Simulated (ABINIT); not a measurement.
# A GW run on MgO (Fm-3m) in ABINIT, with inputs changed, part 2 of 2

What do changed inputs do to GW on MgO (Fm-3m)?

ABINIT 10.8.3.22 (patched build); PBEsol and many-body steps on it, plane waves. Known limits of the many-body steps: not at the basis limit; coarse k mesh.

So far. Step 2 (Screening, 4×4×4 mesh, 19 bands, screening to 108.8 eV): Local fields lower ε∞ by 6 %. On a Γ-centred mesh this coarse the value itself is usually too large, while a short band sum pulls it down. Step 3 (Base): The gap on the mesh goes from 4.79 eV to 7.21 eV, a correction of +2.42 eV.

**6. No symmetry in the self-energy**

Level of this step: G0W0 on PBEsol, plane waves, norm-conserving pseudopotentials (ABINIT).

run.abi

```
acell 3*1.0 Angstrom
rprim 
  -0.000000000000 2.097001392700 2.097001392700
  2.097001392700 -0.000000000000 2.097001392700
  2.097001392700 2.097001392700 -0.000000000000
ntypat 2
znucl 12 8
natom 2
typat 1 2
xred 
  0.000000000000 0.000000000000 0.000000000000
  0.500000000000 0.500000000000 0.500000000000
pp_dirpath "pseudos"
pseudos "Mg.upf, O.upf"
ecut 38
ngkpt 4 4 4
nshiftk 1
shiftk 0 0 0
kptopt 1
chksymbreak 0
istwfk *1
occopt 1
irdwfk 1
optdriver 4
nband 19
gwcalctyp 0
ecutsigx 38
symsigma 0
nkptgw 1
kptgw 
  0.0000000000 0.0000000000 0.0000000000
bdgw 
  6 12
ecuteps 4
irdscr 1
ppmodel 1
indata_prefix "in"
outdata_prefix "out"
tmpdata_prefix "tmp"
```

Run with:

```bash
abinit run.abi > log
```

Log:

```text
.Version 10.8.3.22 of ABINIT. v10.8.2 released Aug 2026.

 Symmetries : space group Fm -3 m (#225); Bravais cF (face-center cubic)
[... echo of the input left out ...]
== DATASET  1 ==================================================================
-   mpi_nproc: 1, omp_nthreads: -1 (-1 if OMP is not activated)

--- !DatasetInfo
iteration_state: {dtset: 1, }
dimensions: {natom: 2, nkpt: 8, mband: 19, nsppol: 1, nspinor: 1, nspden: 1, mpw: 1411, }
cutoff_energies: {ecut:  38.0, pawecutdg:  -1.0, }
[...]
10  20.587  -9.931  -3.721  -3.614   0.868  -0.152  -7.678   2.253  22.840
       11  20.587  -9.931  -3.721  -3.616   0.864  -0.157  -7.689   2.242  22.829
       12  20.587  -9.931  -3.721  -3.615   0.866  -0.155  -7.684   2.247  22.834

== END DATASET(S) ==============================================================
================================================================================

 -outvars: echo values of variables after computation  --------
           etotal      0.0000000000E+00
            nband          19
             nkpt           8
          spgroup         225
 [... the other variables as echoed above ...]

 Calculation completed.
```

The job ended after 5.5 s (1 MPI rank of Arm Neoverse V1, shared host; peak memory 0.11 GiB).

Numbers from this step:

- G0W0 gap on the points computed: 7.205 eV
- starting gap on the mesh: 4.791 eV
- k of the valence top: 0, 0, 0
- k of the conduction bottom: 0, 0, 0
- least direct G0W0 gap on the computed points: 7.205 eV

Against G0W0 in ABINIT (4×4×4 mesh, 19 bands, screening to 108.8 eV, Godby-Needs plasmon pole), the gap moves by −0.002 eV.

**7. Smaller part of the screening matrix**

Changes to run.abi since step 6:

```diff
@@ -27,3 +27,3 @@
 ecutsigx 38
-symsigma 0
+symsigma 1
 nkptgw 1
@@ -33,3 +33,3 @@
   6 12
-ecuteps 4
+ecuteps 1
 irdscr 1
```

Run with:

```bash
abinit run.abi > log
```

Log:

```text
.Version 10.8.3.22 of ABINIT. v10.8.2 released Aug 2026.

 Symmetries : space group Fm -3 m (#225); Bravais cF (face-center cubic)
[... echo of the input left out ...]
== DATASET  1 ==================================================================
-   mpi_nproc: 1, omp_nthreads: -1 (-1 if OMP is not activated)

--- !DatasetInfo
iteration_state: {dtset: 1, }
dimensions: {natom: 2, nkpt: 8, mband: 19, nsppol: 1, nspinor: 1, nspden: 1, mpw: 1411, }
cutoff_energies: {ecut:  38.0, pawecutdg:  -1.0, }
electrons: {nelect:   1.60000000E+01, charge:   0.00000000E+00, occopt:   1.00000000E+00, tsmear:   1.00000000E-02, }

 SIGMA: Calculation of the GW corrections

 Based on a program developped by R.W. Godby, V. Olevano, G. Onida, and L. Reining.
 Incorporated in ABINIT by V. Olevano, G.-M. Rignanese, and M. Torrent.
.Using double precision arithmetic ; gwpc =  8

[... cell and pseudopotentials left out ...]
--------------------------------------------------------------------------------

 ==== K-mesh for the wavefunctions ====
 Number of points in the irreducible wedge :     8
[... list of points left out ...]
 Together with 48 symmetry operations and time-reversal symmetry
 yields    64 points in the full Brillouin Zone.

 ==== Q-mesh for screening function ====
 Number of points in the irreducible wedge :     8
[... list of points left out ...]
 Together with 48 symmetry operations and time-reversal symmetry
 yields    64 points in the full Brillouin Zone.

 vcoul_init : cutoff-mode = AUXILIARY_FUNCTION
 q-points for optical limit:   1
     1)      0.000010    0.000020    0.000030
 setmesh: FFT mesh size selected  =    32x   32x   32
          total number of points  =        32768

 Number of electrons calculated from density =   16.0000; Expected =   16.0000
[...]
number of q-points in BZ                           64
 number of frequencies for dSigma/dE                 9
 frequency step for dSigma/dE [eV]                0.25
 number of omega for Sigma on real axis              0
 max omega for Sigma on real axis  [eV]           0.00
 zcut for avoiding poles [eV]                     0.10

 EPSILON^-1 parameters (SCR file):
 dimension of the eps^-1 matrix on file             59
 dimension of the eps^-1 matrix used                 9
 number of plane-waves for wavefunctions          1411
 number of bands                                    19
 number of q-points in IBZ                           8
 number of frequencies                               2
 number of real frequencies                          1
 number of imag frequencies                          1

 matrix elements of self-energy operator (all in [eV])

 Perturbative Calculation

--- !SelfEnergy_ee
iteration_state: {dtset: 1, }
kpoint     : [   0.000,    0.000,    0.000, ]
spin       : 1
KS_gap     :    4.791
QP_gap     :    7.948
Delta_QP_KS:    3.157
data: !SigmaeeData |
     Band     E0 <VxcDFT>   SigX SigC(E0)      Z dSigC/dE  Sig(E)    E-E0       E
        6   4.726 -19.932 -25.529   3.640   0.854  -0.172 -21.602  -1.671   3.055
        7   4.726 -19.932 -25.529   3.640   0.854  -0.172 -21.602  -1.671   3.055
        8   4.726 -19.932 -25.529   3.640   0.854  -0.172 -21.602  -1.671   3.055
        9   9.517 -13.775  -8.863  -3.208   0.872  -0.147 -12.289   1.486  11.003
       10  20.587  -9.931  -3.721  -3.517   0.874  -0.144  -7.578   2.353  22.941
       11  20.587  -9.931  -3.721  -3.517   0.874  -0.144  -7.578   2.353  22.941
       12  20.587  -9.931  -3.721  -3.517   0.874  -0.144  -7.578   2.353  22.941

== END DATASET(S) ==============================================================
================================================================================

 -outvars: echo values of variables after computation  --------
           etotal      0.0000000000E+00
            nband          19
             nkpt           8
          spgroup         225
 [... the other variables as echoed above ...]

 Calculation completed.
```

Wall time 1.9 s (1 MPI rank); peak memory 0.11 GiB.

Numbers from this step:

```yaml
g0w0_gap_on_the_points_computed: 7.948 eV
starting_gap_on_the_mesh: 4.791 eV
k_of_the_valence_top: 0, 0, 0
k_of_the_conduction_bottom: 0, 0, 0
z_at_the_valence_top: 0.854
z_at_the_conduction_bottom: 0.872
least_direct_g0w0_gap_on_the_computed_points: 7.948 eV
```

**8. A keyword of another program**

Changes to run.abi since step 7:

```diff
@@ -33,5 +33,6 @@
   6 12
-ecuteps 1
+ecuteps 4
 irdscr 1
 ppmodel 1
+ecut_chi 100
 indata_prefix "in"
```

Run with:

```bash
abinit run.abi > log
```

Log:

```text
.Version 10.8.3.22 of ABINIT. v10.8.2 released Aug 2026.

 Symmetries : space group Fm -3 m (#225); Bravais cF (face-center cubic)
================================================================================
 Values of the parameters that define the memory need of the present run
     intxc =       0    ionmov =       0      iscf =       7    lmnmax =       5
     lnmax =       5     mgfft =      32  mpssoang =       3    mqgrid =    3001
     natom =       2  nloc_mem =       1    nspden =       1   nspinor =       1
    nsppol =       1      nsym =      48    n1xccc =    2501    ntypat =       2
    occopt =       1   xclevel =       2
-    mband =          19        mffmem =           1         mkmem =           8
       mpw =        1411          nfft =       32768          nkpt =           8
================================================================================
  Rough estimation (10% accuracy) of disk space for files :
================================================================================

--------------------------------------------------------------------------------
------------- Echo of variables that govern the present computation ------------
--------------------------------------------------------------------------------
 -outvars: echo values of preprocessed input variables --------
            acell      1.8897261259E+00  1.8897261259E+00  1.8897261259E+00 Bohr

             bdgw           6      12
      chksymbreak           0
             ecut      3.80000000E+01 Hartree
          ecuteps      4.00000000E+00 Hartree
         ecutsigx      3.80000000E+01 Hartree
          ecutwfn      3.80000000E+01 Hartree
-          fftalg         112
           irdscr           1
           irdwfk           1

              ixc     -116133
              kpt      0.00000000E+00  0.00000000E+00  0.00000000E+00
                       2.50000000E-01  0.00000000E+00  0.00000000E+00
                       5.00000000E-01  0.00000000E+00  0.00000000E+00
                       2.50000000E-01  2.50000000E-01  0.00000000E+00
[...]
kptrlatt        4    0    0      0    4    0      0    0    4
          kptrlen      2.24167462E+01
P           mkmem           8
            natom           2
            nband          19
            ngfft          32      32      32
             nkpt           8
           nkptgw           1
           npweps          59
          npwsigx        1411
           npwwfn        1411
             nsym          48
           ntypat           2
              occ      2.000000  2.000000  2.000000  2.000000  2.000000  2.000000
                       2.000000  2.000000  0.000000  0.000000  0.000000  0.000000
                       0.000000  0.000000  0.000000  0.000000  0.000000  0.000000
                       0.000000
        optdriver           4
            rprim     -0.0000000000E+00  2.0970013927E+00  2.0970013927E+00
[...]
2.0970013927E+00  2.0970013927E+00 -0.0000000000E+00
          spgroup         225

             xred      0.0000000000E+00  0.0000000000E+00  0.0000000000E+00
                       5.0000000000E-01  5.0000000000E-01  5.0000000000E-01
            znucl       12.00000    8.00000

================================================================================

 chkinp: Checking input parameters for consistency.

--- !ERROR
message: |
    Found token: `ECUT_CHI` in the input file.
    This name is not one of the registered input variable names (see
    Action: check your input file. Perhaps you mistyped the input variable,
    or specified "img", although this was not permitted for this input variable.

--- from the log ---
Found token: `ECUT_CHI` in the input file.
    This name is not one of the registered input variable names (see
    Action: check your input file. Perhaps you mistyped the input variable,
    or specified "img", although this was not permitted for this input variable.
```

It took 0.18 s on 1 MPI rank; peak memory 0.05 GiB.

The run stopped with an error after 0.18 s.

The program's words: Found token: `ECUT_CHI` in the input file. This name is not one of the registered input variable names (see Action: check your input file. Perhaps you mistyped the input variable, or specified "img", although this was not permitted for this input variable.

The fault put into this input: a keyword of another program.

**9. Side by side**

Times are wall times on 1 MPI rank of Arm Neoverse V1, shared host, good to a factor of about two. A run's time includes the screening step that it read.

```csv
run,mesh,bands,screening cutoff (eV),DFT gap (eV),gap on the mesh (eV),direct (eV),ε∞ used,time
base,4×4×4,19,108.8,4.791,7.207,7.207,3.24,6.7 s
scissors in G,4×4×4,19,108.8,4.791,7.308,7.308,3.24,6.7 s
exchange cutoff,4×4×4,19,108.8,4.791,7.141,7.141,3.24,6.5 s
no symmetry in the self-energy,4×4×4,19,108.8,4.791,7.205,7.205,3.24,10 s
smaller part of the screening matrix,4×4×4,19,27.2,4.791,7.948,7.948,3.24,6.4 s
```

**10. Outcome**

- base: 7.207 eV
- scissors in G: 7.308 eV
- exchange cutoff: 7.141 eV
- no symmetry in the self-energy: 7.205 eV
- smaller part of the screening matrix: 7.948 eV
- known limits: not at the basis limit; coarse k mesh

What this shows: Scissors in G: +0.101 eV against base (keys changed: mbpt_sciss). Exchange cutoff: −0.066 eV against base (keys changed: ecutsigx). No symmetry in the self-energy: −0.002 eV against base (keys changed: symsigma). Smaller part of the screening matrix: +0.741 eV against base (keys changed: ecuteps). Bands and cutoff are finite, so the gap is not at the basis limit. The miss can reach some tenths of an eV and take either sign; the mesh is an error of its own. In the G0W0 runs levels were corrected at 1 k point alone, so a gap called «on the mesh» is the least over those, and an edge elsewhere would be missed. The 4×4×4 mesh is coarse for this cell, which bears on the long-range parts of exchange and screening.

[Paths, hosts, dates, memory and timing lines, banners, echoed tables and standing remarks are left out of the program output.]

[Logs are printed without paths, hosts, clocks, repeated set-up lines and the standing remarks that a program may print on its own settings, such as how far it seeks lower states.]

[Runs of the session that timed out or met a known fault of the program may be left out.]

[Hosts, paths, dates, database ids (printed as entryN), source tags and the programs' standing remarks are cut or masked in the printed files.]

[G0W0 gaps are taken among the corrected bands and points alone; a level outside them can change the order at an edge.]

[Where the unnamed code stands beside ABINIT at settings called matched, ABINIT's density can come from a denser mesh and the files from another edition; pairs whose starting gaps differed by over 0.03 eV were left out, so agreement reads better than it is.]
